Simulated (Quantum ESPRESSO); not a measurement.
# Energy-loss spectra of KF (Carobbiite) at finite momentum, part 2 of 2

What would EELS show for KF (Carobbiite) at finite q?

Quantum ESPRESSO 7.5; DFT, PBE, plane waves with norm-conserving potentials (PseudoDojo), scalar-relativistic, Liouville-Lanczos linear response at finite momentum transfer.

So far. Step 2 (Ground state): There is a gap, 6.20 eV on this mesh (points off the mesh can give less).

### 4. Loss function, TDDFT (continued)

|q| = 0.30 Å⁻¹. The momentum lies along (1.00, 0.00, 0.00); sum at mesh points, not converged in k. Loss function −Im 1/ε(q,E), q = 0.30 Å⁻¹ against energy loss; read off at these points:

energy loss (eV), loss function −Im 1/ε(q,E), q = 0.30 Å⁻¹ and a bar:
```
      0.0       0.00 
      1.0       0.00 
      2.0       0.00 
      3.0       0.00 
      4.0       0.00 
      5.0       0.01 
      6.0       0.01 
      7.0       0.02 
      8.0       0.08 ##
      9.0       0.16 ####
     10.0       0.20 ######
     11.0       0.24 ######
     12.0       0.26 #######
     13.0       0.28 ########
     14.0       0.30 ########
     15.0       0.31 ########
     16.0       0.31 ########
     17.0       0.31 ########
     18.0       0.30 ########
     19.0       0.29 ########
     20.0       0.28 ########
     21.0       0.28 ########
     22.0       0.29 ########
     23.0       0.31 ########
     24.0       0.34 #########
     25.0       0.40 ###########
     26.0       0.48 #############
     27.0       0.60 #################
     28.0       0.77 #####################
     29.0       0.95 ##########################
     30.0       1.08 ##############################
     30.5       1.10 ##############################
     31.0       1.08 ##############################
     32.0       0.98 ###########################
     33.0       0.85 #######################
     34.0       0.74 ####################
     35.0       0.65 ##################
     36.0       0.59 ################
     37.0       0.55 ###############
     38.0       0.51 ##############
     39.0       0.48 #############
     40.0       0.44 ############
```

The loss function −Im 1/ε(q,E), q = 0.30 Å⁻¹ has its highest peak at 30.5 eV.

### 5. Loss function, RPA

Contents of eels.in:

```
&lr_input
  prefix = 'x'
  outdir = './tmp'
  restart = .false.
/
&lr_control
  calculator = 'lanczos'
  itermax = 300
  q1 = 0.18041
  q2 = 0.0
  q3 = 0.0
  approximation = 'RPA_with_CLFE'
  pseudo_hermitian = .true.
/
```

Contents of spectrum.in:

```
&lr_input
  prefix = 'x'
  outdir = './tmp'
  eels = .true.
  itermax0 = 300
  itermax = 20000
  extrapolation = 'osc'
  epsil = 0.02205
  units = 1
  start = 0.0
  end = 40
  increment = 0.08
/
```

Started as:

```bash
mpirun -n 4 turbo_eels.x -nk 4 -in eels.in
turbo_spectrum.x -in spectrum.in
```

Output:

```text
[banner, memory and clock lines left out]

     IMPORTANT: XC functional enforced from input :
     Exchange-correlation= PBE
                           (   1   4   3   4   0   0   0)
     Any further DFT definition will be discarded

     G-vector sticks info

     I. Timrov, N. Vast, R. Gebauer, and S. Baroni,
     Electron energy loss and inelastic x-ray scattering cross sections
     from time-dependent density-functional perturbation theory
     Phys. Rev. B 88, 064301 (2013); ibid. 91, 139901 (2015).

     I. Timrov, N. Vast, R. Gebauer, and S. Baroni,
[...]
Lanczos iteration:    299
     alpha(00000299)=  0.000000
     beta (00000299)= 45.463610
     gamma(00000299)= 45.463610
     z1=       1  0.000000000000000E+00  0.000000000000000E+00

     Lanczos iteration:    300
     alpha(00000300)=  0.000000
     beta (00000300)= 45.974898
     gamma(00000300)= 45.974898
     z1=       1 -0.322606171744110E-02  0.241322006631973E-15
     End of Lanczos iterations

     Finished linear response calculation...

                                        0.00s GPU  (     150 calls)
                                        0.00s GPU  (    2700 calls)

     US routines

     EELS routines
                                        0.00s GPU  (     150 calls)
```

Wall time 3.1 min (4 MPI ranks of Arm Neoverse V1, shared host); peak memory 0.17 GiB.

Read-outs, printed or worked out from the files:

```
f-sum rule violated by                                    : 56.31 %
centre of weight of the strongest loss peak in the window : 31.90 eV
```

|q| = 0.30 Å⁻¹. The momentum lies along (1.00, 0.00, 0.00); sum at mesh points, not converged in k. Table of loss function −Im 1/ε(q,E), q = 0.30 Å⁻¹ by energy loss; read off at these points:

energy loss (eV), loss function −Im 1/ε(q,E), q = 0.30 Å⁻¹ and a bar:
```
      0.0      0.000 
      2.0      0.002 
      4.0      0.004 
      6.0      0.008 
      8.0      0.056 ##
     10.0      0.188 ######
     12.0      0.249 ########
     14.0      0.299 #########
     16.0      0.322 ##########
     18.0      0.306 ##########
     20.0      0.278 #########
     22.0      0.267 ########
     24.0      0.296 #########
     26.0      0.395 ############
     28.0      0.617 ###################
     30.0      0.909 ############################
     31.0      0.958 ##############################
     32.0      0.908 ############################
     34.0      0.716 ######################
     36.0      0.590 ##################
     38.0      0.528 #################
     40.0      0.471 ###############
```

The centre of weight of the strongest loss peak goes from 31.0 to 31.9 eV, at about the same cost.

### 6. Outcome

- centre of weight of the strongest loss peak in the window (loss function, TDDFT, q = 0.30 per Å): 31.0 eV
- centre of weight of the strongest loss peak in the window (loss function, RPA, q = 0.30 per Å): 31.9 eV

In words: The centre of weight of the loss peak moves in “loss function, RPA” (+3 %). At q = 0.30 Å⁻¹ the loss function has distinct maxima near 30.5 eV. Heights and fine structure depend on the k-mesh and the broadening typed, and on the length of the Lanczos chain. The window ends at 40 eV, and stronger loss can lie above it. Excitons are missing, and the PBE gap shifts the onset of loss.

[Machine, clock, banner and «Message from routine» lines are left out of the logs.]

[Logs are printed without paths, hosts, clocks, repeated set-up lines and the standing remarks that a program may print on its own settings, such as how far it seeks lower states.]

[Hosts, paths, dates, database ids (printed as entryN), source tags and the programs' standing remarks are cut or masked in the printed files.]
